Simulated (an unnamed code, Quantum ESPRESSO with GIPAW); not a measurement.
# Solid-state NMR of KNbF6 by GIPAW

The task is to compute the NMR parameters of KNbF6 site by site.

Main program and level: Quantum ESPRESSO with GIPAW 8.0dev (patched build); DFT, PBEsol, plane-wave PAW (pslibrary 1.0.0 recipes), scalar-relativistic, GIPAW; a patched development version of the program.

### Step 1. The starting structure

It takes space group P4_2/mcm (No. 132, tetragonal). The conventional cell has a = 5.239 Å, b = 5.239 Å, c = 9.697 Å, α = 90.00°, β = 90.00°, γ = 90.00°. Nearest to Nb lie 6 F at 1.90 to 1.91 Å. K has 8 F at 2.59 to 3.01 Å nearest. Nearest to F lie 1 Nb at 1.91 Å and 2 K at 3.01 Å. F has 1 Nb at 1.90 Å and 1 K at 2.59 Å nearest. Farther neighbours and most contacts between anions are not listed.

Structure file:

```cif
data_structure
_symmetry_space_group_name_H-M 'P 1'
_symmetry_Int_Tables_number 1
_cell_length_a 5.2391
_cell_length_b 5.2391
_cell_length_c 9.6966
_cell_angle_alpha 90.000
_cell_angle_beta 90.000
_cell_angle_gamma 90.000
_cell_volume 266.15
loop_
_atom_site_label
_atom_site_type_symbol
_atom_site_fract_x
_atom_site_fract_y
_atom_site_fract_z
_atom_site_occupancy
Nb1 Nb 0.00000 0.00000 0.75000 1
Nb2 Nb 0.00000 0.00000 0.25000 1
K3 K 0.50000 0.50000 0.50000 1
K4 K 0.50000 0.50000 0.00000 1
F5 F 0.25813 0.25813 0.75000 1
F6 F 0.74187 0.25813 0.25000 1
F7 F 0.74187 0.74187 0.75000 1
F8 F 0.25813 0.74187 0.25000 1
F9 F 0.18292 0.18276 0.38785 1
F10 F 0.18276 0.81708 0.61215 1
F11 F 0.81708 0.81724 0.38785 1
F12 F 0.81724 0.18292 0.61215 1
F13 F 0.81708 0.18276 0.88785 1
F14 F 0.81724 0.81708 0.11215 1
F15 F 0.18292 0.81724 0.88785 1
F16 F 0.18276 0.18292 0.11215 1
```

pw.x keeps only 8 of the group's operations on these coordinates and this grid; site symmetries below are those of the group.

That group holds to 0.01 Å. To the 0.002 Å used for telling sites apart below, the coordinates obey P4_2/mcm (No. 132).

The cell is an entry of the Crystallography Open Database; it need not be the form that is stable at ambient conditions.

This structure had its atoms and cell relaxed beforehand (DFT, PBEsol, plane-wave PAW (pslibrary 1.0.0 recipes), Quantum ESPRESSO with GIPAW), starting from the database entry, since shieldings follow bond lengths closely.

### Step 2. Self-consistent run

GIPAW is a response on top of the ground state, so the wavefunctions come first. Their errors pass straight into the induced current, hence the tight threshold. No empty states are asked for: the response is solved without them. The mesh has a spacing of 0.30 Å⁻¹ at most. The PAW files were made with ld1.x from the pslibrary 1.0.0 recipes, with GIPAW reconstruction switched on (the recipe of F slightly mended, as the packaged one fails to give a sound file).

Input file scf.in:

```
&control
  calculation = 'scf'
  prefix = 'x'
  outdir = './tmp/'
  pseudo_dir = './'
/
&system
  ibrav = 0
  nat = 16
  ntyp = 3
  ecutwfc = 55
  ecutrho = 330
  nbnd = 64
/
&electrons
  conv_thr = 1.0d-10
  mixing_beta = 0.7
  electron_maxstep = 100
/
ATOMIC_SPECIES
  Nb 92.906 Nb.pbesol-spn-kjpaw_psl.1.0.0-gipaw.UPF
  K 39.098 K.pbesol-spn-kjpaw_psl.1.0.0-gipaw.UPF
  F 18.998 F.pbesol-n-kjpaw_psl.1.0.0-gipaw.UPF
CELL_PARAMETERS angstrom
  5.23909095 -0.00000000 0.00000000
  -0.00000000 5.23909095 0.00000000
  0.00000000 0.00000000 9.69663171
ATOMIC_POSITIONS crystal
  Nb 0.00000000 0.00000000 0.75000000
  Nb 0.00000000 0.00000000 0.25000000
  K 0.50000000 0.50000000 0.50000000
  K 0.50000000 0.50000000 0.00000000
  F 0.25813330 0.25813330 0.75000000
  F 0.74186670 0.25813330 0.25000000
  F 0.74186670 0.74186670 0.75000000
  F 0.25813330 0.74186670 0.25000000
  F 0.18291651 0.18275901 0.38785081
  F 0.18275901 0.81708349 0.61214919
  F 0.81708349 0.81724099 0.38785081
  F 0.81724099 0.18291651 0.61214919
  F 0.81708349 0.18275901 0.88785081
  F 0.81724099 0.81708349 0.11214919
  F 0.18291651 0.81724099 0.88785081
  F 0.18275901 0.18291651 0.11214919
K_POINTS automatic
  4 4 3 1 1 1
```

On the command line:

```console
$ mpirun -np 4 pw.x -nk 4 -in scf.in > scf.out
```

What it wrote:

```text
[...]
as large as its charge; the limit is 4.5
     Functions over the limit replaced by smooth ones with the moment of the charge, as mend_augmentation asks: 1
     This moves results (see INPUT_PW). Waves and levels in the save fit builds from 8.0dev_s219 on
     using ibrav=0 with symmetry is DISCOURAGED, use correct ibrav instead

     bravais-lattice index     =            0
     lattice parameter (alat)  =       9.9004  a.u.
     unit-cell volume          =    1796.0953 (a.u.)^3
     number of atoms/cell      =           16
     number of atomic types    =            3
     number of electrons       =       128.00
     number of Kohn-Sham states=           64
     kinetic-energy cutoff     =      55.0000  Ry
     charge density cutoff     =     330.0000  Ry
     scf convergence threshold =      1.0E-10
     mixing beta               =       0.7000
     number of iterations used =            8  plain     mixing
     Exchange-correlation= SLA-PW-PSX-PSC
                           (   1   4  10   8   0   0   0)
[...]
Nb               13.00    92.90600     Nb( 1.00)
     K                 9.00    39.09800     K ( 1.00)
     F                 7.00    18.99800     F ( 1.00)

      8 Sym. Ops. (no inversion) found ( 4 have fractional translation)
[...]
number of k points=     6
[...]
Dense  grid:   181721 G-vectors     FFT dimensions: (  60,  60, 108)

     Smooth grid:    98979 G-vectors     FFT dimensions: (  48,  48,  90)

     Check: negative core charge=   -0.000003

     Initial potential from superposition of free atoms

     starting charge     127.9605, renormalised to     128.0000
     Starting wfcs are   90 randomized atomic wfcs

     Self-consistent Calculation

     iteration #  1     ecut=    55.00 Ry     beta= 0.70
     Davidson diagonalization with overlap
     ethr =  1.00E-02,  avg # of iterations =  2.0

     total energy              =   -1588.20338434 Ry
     estimated scf accuracy    <       2.94154015 Ry

     iteration #  2     ecut=    55.00 Ry     beta= 0.70
     Davidson diagonalization with overlap
     ethr =  2.30E-03,  avg # of iterations =  5.2

     total energy              =   -1587.23438510 Ry
     estimated scf accuracy    <      12.97311343 Ry

     iteration #  3     ecut=    55.00 Ry     beta= 0.70
     Davidson diagonalization with overlap
     ethr =  2.30E-03,  avg # of iterations =  4.5

     total energy              =   -1589.83275802 Ry
     estimated scf accuracy    <       0.12494015 Ry

[...]
total energy              =   -1589.83317627 Ry
[...]
iteration # 15     ecut=    55.00 Ry     beta= 0.70
     Davidson diagonalization with overlap
     ethr =  7.59E-13,  avg # of iterations =  2.0

     total energy              =   -1589.83317627 Ry
     estimated scf accuracy    <          2.9E-10 Ry

     iteration # 16     ecut=    55.00 Ry     beta= 0.70
     Davidson diagonalization with overlap
     ethr =  2.27E-13,  avg # of iterations =  4.5

     End of self-consistent calculation
     [one-electron energies left out]

!    total energy              =   -1589.83317627 Ry
     total all-electron energy =    -20069.039760 Ry
     estimated scf accuracy    <          1.4E-11 Ry

     The total energy is the sum of the following terms:
     one-electron contribution =    -561.40518463 Ry
     hartree contribution      =     340.78897136 Ry
     xc contribution           =    -172.10235461 Ry
     ewald contribution        =    -531.28429891 Ry
     one-center paw contrib.   =    -665.83030949 Ry

     convergence has been achieved in  16 iterations
[...]
JOB DONE.
```

The job ended after 93 s (4 MPI ranks of Arm Neoverse V1, shared host; peak memory 1.5 GiB; 6.2 min of CPU time).

It converged in 16 cycles to an estimated accuracy of 1e-11 Ry, on 6 irreducible k-points.

### Step 3. Shieldings

A uniform field breaks periodicity, so gipaw.x applies it as a wave of small q and takes the limit. It solves for the first-order states, builds the induced current and gets the field at each nucleus by Biot–Savart; the PAW spheres add what the smooth waves miss near the nuclei. pawproj makes the reconstruction use the PAW data sets' own projectors.

Input file nmr.in:

```
&inputgipaw
  job = 'nmr'
  prefix = 'x'
  tmp_dir = './tmp/'
  restart_mode = 'from_scratch'
  verbosity = 'low'
  q_gipaw = 0.01
  spline_ps = .true.
  conv_threshold = 1.0d-11
  use_nmr_macroscopic_shape = .false.
  pawproj(1) = .true.
  pawproj(2) = .true.
  pawproj(3) = .true.
/
```

On the command line:

```console
$ mpirun -np 4 gipaw.x -in nmr.in > nmr.out
```

What it wrote:

```text
[banner, memory and clock lines left out]
[a note of our patched build left out]

     Parallelizing q-star over 1 images

     IMPORTANT: XC functional enforced from input :
     Exchange-correlation= PBESOL
                           (   1   4  10   8   0   0   0)
     Any further DFT definition will be discarded
     Please, verify this is what you really want

     In Nb.pbesol-spn-kjpaw_psl.1.0.0-gipaw.UPF the largest augmentation function (projectors 6 and 6, L = 0) is 183.7 times
     as large as its charge; the limit is 4.5
     Functions over the limit replaced by smooth ones with the moment of the charge, as in the saved run: 1

     Check: negative core charge=   -0.000003
[...]
projs nearly linearly dependent: l=0  n1,n2= 1, 2  s=  0.99591813
[...]
projs nearly linearly dependent: l=0  n1,n2= 1, 2  s=  0.99583929
[...]
alpha_pv=    106.7728 eV

     spline_ps is .false., expect some extrapolation errors

     q-space interpolation up to    66.00 Rydberg

     GIPAW job: nmr
     NMR macroscopic correction: no
[...]
Computing the magnetic susceptibility     isolve=0    ethr=  0.1000E-10
     Starting from scratch
     k-point #    1 of     6      pool #  1    cpu time:       2.4
[...]
End of magnetic susceptibility calculation

     f-sum rule (1st term):
          -116.6183          0.0000          0.0000
             0.0000       -116.6183          0.0000
             0.0000          0.0000       -116.6203

     f-sum rule (2nd term):
            -4.4394          0.0000          0.0000
             0.0000         -4.4394          0.0000
             0.0000          0.0000         -4.4374

     f-sum rule (should be  -121.0263):
          -121.0577          0.0000          0.0000
             0.0000       -121.0577          0.0000
             0.0000          0.0000       -121.0577

[... susceptibilities left out ...]
     Contributions to the NMR chemical shifts: -------------------------------

     Macroscopic shape contribution in ppm:                    0.00
             0.0000          0.0000          0.0000
             0.0000          0.0000          0.0000
             0.0000          0.0000          0.0000

     Core contribution in ppm:

     Atom  1  Nb  pos: (  0.000000  0.000000  1.388117)  core sigma:        3780.76
     Atom  2  Nb  pos: (  0.000000  0.000000  0.462706)  core sigma:        3780.76
     Atom  3  K   pos: (  0.500000  0.500000  0.925412)  core sigma:        1192.38
     Atom  4  K   pos: (  0.500000  0.500000  0.000000)  core sigma:        1192.38
     Atom  5  F   pos: (  0.258133  0.258133  1.388117)  core sigma:         305.83
     Atom  6  F   pos: (  0.741867  0.258133  0.462706)  core sigma:         305.83
     Atom  7  F   pos: (  0.741867  0.741867  1.388117)  core sigma:         305.83
     Atom  8  F   pos: (  0.258133  0.741867  0.462706)  core sigma:         305.83
     Atom  9  F   pos: (  0.182917  0.182759  0.717843)  core sigma:         305.83
     Atom 10  F   pos: (  0.182759  0.817083  1.132980)  core sigma:         305.83
     Atom 11  F   pos: (  0.817083  0.817241  0.717843)  core sigma:         305.83
     Atom 12  F   pos: (  0.817241  0.182917  1.132980)  core sigma:         305.83
     Atom 13  F   pos: (  0.817083  0.182759  1.643255)  core sigma:         305.83
     Atom 14  F   pos: (  0.817241  0.817083  0.207568)  core sigma:         305.83
     Atom 15  F   pos: (  0.182917  0.817241  1.643255)  core sigma:         305.83
     Atom 16  F   pos: (  0.182759  0.182917  0.207568)  core sigma:         305.83

     Bare contribution in ppm:

     Atom  1  Nb  pos: (  0.000000  0.000000  1.388117)  bare sigma:        -117.60
[...]
Atom  2  Nb  pos: (  0.000000  0.000000  0.462706)  bare sigma:        -117.60
[...]
Atom  3  K   pos: (  0.500000  0.500000  0.925412)  bare sigma:         129.23
[...]
Atom  4  K   pos: (  0.500000  0.500000  0.000000)  bare sigma:         129.23
[...]
Atom  5  F   pos: (  0.258133  0.258133  1.388117)  bare sigma:          37.98
[...]
Atom  6  F   pos: (  0.741867  0.258133  0.462706)  bare sigma:          37.98
[...]
Atom  7  F   pos: (  0.741867  0.741867  1.388117)  bare sigma:          37.98
[...]
Atom  8  F   pos: (  0.258133  0.741867  0.462706)  bare sigma:          37.98
[...]
Atom  9  F   pos: (  0.182917  0.182759  0.717843)  bare sigma:          35.89
[...]
Atom 10  F   pos: (  0.182759  0.817083  1.132980)  bare sigma:          35.89
[...]
Atom 11  F   pos: (  0.817083  0.817241  0.717843)  bare sigma:          35.89
[...]
Atom 12  F   pos: (  0.817241  0.182917  1.132980)  bare sigma:          35.89
[...]
Atom 13  F   pos: (  0.817083  0.182759  1.643255)  bare sigma:          35.89
[...]
Atom 14  F   pos: (  0.817241  0.817083  0.207568)  bare sigma:          35.89
[...]
Atom 15  F   pos: (  0.182917  0.817241  1.643255)  bare sigma:          35.89
[...]
Atom  1  Nb  pos: (  0.000000  0.000000  1.388117)  para_oo sigma:         -29.78
[...]
Atom  2  Nb  pos: (  0.000000  0.000000  0.462706)  para_oo sigma:         -29.78
[...]
Atom  3  K   pos: (  0.500000  0.500000  0.925412)  para_oo sigma:          -1.28
[...]
Atom  4  K   pos: (  0.500000  0.500000  0.000000)  para_oo sigma:          -1.28
[...]
Atom  5  F   pos: (  0.258133  0.258133  1.388117)  para_oo sigma:           2.25
[...]
Atom  6  F   pos: (  0.741867  0.258133  0.462706)  para_oo sigma:           2.25
[...]
Atom  7  F   pos: (  0.741867  0.741867  1.388117)  para_oo sigma:           2.25
[...]
Atom  8  F   pos: (  0.258133  0.741867  0.462706)  para_oo sigma:           2.25
[...]
Atom  9  F   pos: (  0.182917  0.182759  0.717843)  para_oo sigma:           2.32
[...]
Atom 10  F   pos: (  0.182759  0.817083  1.132980)  para_oo sigma:           2.32
[...]
Atom 11  F   pos: (  0.817083  0.817241  0.717843)  para_oo sigma:           2.32
[...]
Atom 12  F   pos: (  0.817241  0.182917  1.132980)  para_oo sigma:           2.32
[...]
Atom 13  F   pos: (  0.817083  0.182759  1.643255)  para_oo sigma:           2.32
[...]
Atom 14  F   pos: (  0.817241  0.817083  0.207568)  para_oo sigma:           2.32
[...]
Atom 15  F   pos: (  0.182917  0.817241  1.643255)  para_oo sigma:           2.32
[...]
Atom 16  F   pos: (  0.182759  0.182917  0.207568)  para_oo sigma:           2.32
[...]
Paramagnetic US L_R Q_R contribution in ppm:

     Atom  1  Nb  pos: (  0.000000  0.000000  1.388117)  para_lq sigma:         940.72
[...]
Atom  2  Nb  pos: (  0.000000  0.000000  0.462706)  para_lq sigma:         940.72
[...]
Atom  3  K   pos: (  0.500000  0.500000  0.925412)  para_lq sigma:         103.93
[...]
Atom  4  K   pos: (  0.500000  0.500000  0.000000)  para_lq sigma:         103.93
[...]
Atom  5  F   pos: (  0.258133  0.258133  1.388117)  para_lq sigma:        -317.94
[...]
Atom  6  F   pos: (  0.741867  0.258133  0.462706)  para_lq sigma:        -317.94
[...]
Atom  7  F   pos: (  0.741867  0.741867  1.388117)  para_lq sigma:        -317.94
[...]
Atom  8  F   pos: (  0.258133  0.741867  0.462706)  para_lq sigma:        -317.94
[...]
Atom  9  F   pos: (  0.182917  0.182759  0.717843)  para_lq sigma:        -316.62
[...]
Atom 10  F   pos: (  0.182759  0.817083  1.132980)  para_lq sigma:        -316.62
[...]
Atom 11  F   pos: (  0.817083  0.817241  0.717843)  para_lq sigma:        -316.62
[...]
Atom 12  F   pos: (  0.817241  0.182917  1.132980)  para_lq sigma:        -316.62
[...]
Atom 13  F   pos: (  0.817083  0.182759  1.643255)  para_lq sigma:        -316.62
[...]
Atom 14  F   pos: (  0.817241  0.817083  0.207568)  para_lq sigma:        -316.62
[...]
Atom 15  F   pos: (  0.182917  0.817241  1.643255)  para_lq sigma:        -316.62
[...]
Atom 16  F   pos: (  0.182759  0.182917  0.207568)  para_lq sigma:        -316.62
[...]
Total NMR chemical shifts in ppm: ---------------------------------------
     (adopting the Simpson convention for anisotropy and asymmetry)-----------

     Atom  1  Nb  pos: (  0.000000  0.000000  1.388117)  Total sigma:         730.84
           741.9904          3.2311          0.0000
             3.2311        741.9904          0.0000
            -0.0000          0.0000        708.5243

     Nb      1    anisotropy:    -33.47    eta:    0.2896
[...]
Atom  2  Nb  pos: (  0.000000  0.000000  0.462706)  Total sigma:         730.84
[... its tensor is left out ...]
     Atom  3  K   pos: (  0.500000  0.500000  0.925412)  Total sigma:        1237.60
          1241.6100          0.0024          0.0000
            -0.0024       1241.6100          0.0000
             0.0000          0.0000       1229.5813

     K       3    anisotropy:    -12.03    eta:    0.0000
[...]
Atom  4  K   pos: (  0.500000  0.500000  0.000000)  Total sigma:        1237.60
[... its tensor is left out ...]
     Atom  5  F   pos: (  0.258133  0.258133  1.388117)  Total sigma:          12.31
            73.8011        190.3574         -0.1694
           190.3574         73.8011          0.1694
            -0.1670          0.1670       -110.6755

     F       5    anisotropy:    377.77    eta:    0.0234
[...]
Atom  6  F   pos: (  0.741867  0.258133  0.462706)  Total sigma:          12.31
[... its tensor is left out ...]
     Atom  7  F   pos: (  0.741867  0.741867  1.388117)  Total sigma:          12.31
[... its tensor is left out ...]
     Atom  8  F   pos: (  0.258133  0.741867  0.462706)  Total sigma:          12.31
[... its tensor is left out ...]
     Atom  9  F   pos: (  0.182917  0.182759  0.717843)  Total sigma:           0.90
           -28.6853        105.8183        140.3972
           105.9645        -28.7773        140.4511
           140.9276        140.7835         60.1705

     F       9    anisotropy:    400.26    eta:    0.0158
[...]
Atom 10  F   pos: (  0.182759  0.817083  1.132980)  Total sigma:           0.90
[... its tensor is left out ...]
     Atom 11  F   pos: (  0.817083  0.817241  0.717843)  Total sigma:           0.90
[... its tensor is left out ...]
     Atom 12  F   pos: (  0.817241  0.182917  1.132980)  Total sigma:           0.90
[... its tensor is left out ...]
     Atom 13  F   pos: (  0.817083  0.182759  1.643255)  Total sigma:           0.90
[... its tensor is left out ...]
     Atom 14  F   pos: (  0.817241  0.817083  0.207568)  Total sigma:           0.90
[... its tensor is left out ...]
     Atom 15  F   pos: (  0.182917  0.817241  1.643255)  Total sigma:           0.90
[... its tensor is left out ...]
     Atom 16  F   pos: (  0.182759  0.182917  0.207568)  Total sigma:           0.90
[... its tensor is left out ...]
```

The job ended after 14 min (4 MPI ranks; peak memory 0.87 GiB; 56 min of CPU time).

The f-sum rule is met to 0.031 of 121.0 (0.03 %). Converged shieldings require that this miss be small, but a small miss does not prove them. This build smooths some augmentation functions of the files as it reads them, which, it says, moves results; by how much was not measured here.

From the symmetric part of each tensor, with principal values σ11 ≤ σ22 ≤ σ33: σ_iso is their mean, the span is σ33 − σ11 and the skew 3(σ_iso − σ22)/span. (gipaw.x prints an anisotropy in another convention.)

```
site  atom no.  atoms in cell  σ_iso (ppm)  span (ppm)   skew
  Nb         1              2          731          37  -0.65
   K         3              2       1237.6        12.0  -1.00
F(1)         5              4         12.3       380.7   0.97
F(2)         9              8          0.9       402.4   0.98
```

The macroscopic shape term is switched off. For a spherical sample the valence susceptibility of this run would add about 4 ppm to every site, a rough estimate, since the susceptibility converges slowly and lacks part of the PAW terms. Differences within the crystal don't depend on it, but shieldings of different compounds can't be compared to better than a few ppm without it.

An axis of order three or more runs through K, so two principal values coincide and the skew is ±1. In this run the largest span is that of F(2) (site symmetry m), with principal values -134.6, -130.4 and 267.7 ppm. On F(1) the most shielded direction lies along its short bond to Nb: a field along the bond can't mix the bonding orbital with those across it, so the paramagnetic term is smallest there. On F(2) the most shielded direction lies along its short bond to Nb: a field along the bond can't mix the bonding orbital with those across it, so the paramagnetic term is smallest there.

How the isotropic values are made up (ppm). The core part is that of the free atom's core; bare is the current of the smooth valence states; the last two are what the PAW spheres add to the diamagnetic and the paramagnetic current:

```
site    core    bare  reconstruction, dia  reconstruction, para
  Nb  3780.8  -117.6                -16.6               -2915.7
   K  1192.4   129.2                 -3.5                 -80.5
F(1)   305.8    38.0                 42.9                -374.4
F(2)   305.8    35.9                 43.0                -383.8
```

[end of part 1 of 2]

[Banner, clock, file and message-heading lines were taken out of the pw.x and gipaw.x logs.]

[Logs are printed without paths, hosts, clocks, repeated set-up lines and the standing remarks that a program may print on its own settings, such as how far it seeks lower states.]

[Hosts, paths, dates, database ids (printed as entryN), source tags and the programs' standing remarks are cut or masked in the printed files.]

[Where no reference line passes its bar on scatter, no shift is given, so a measured shift of this compound may stand uncompared.]
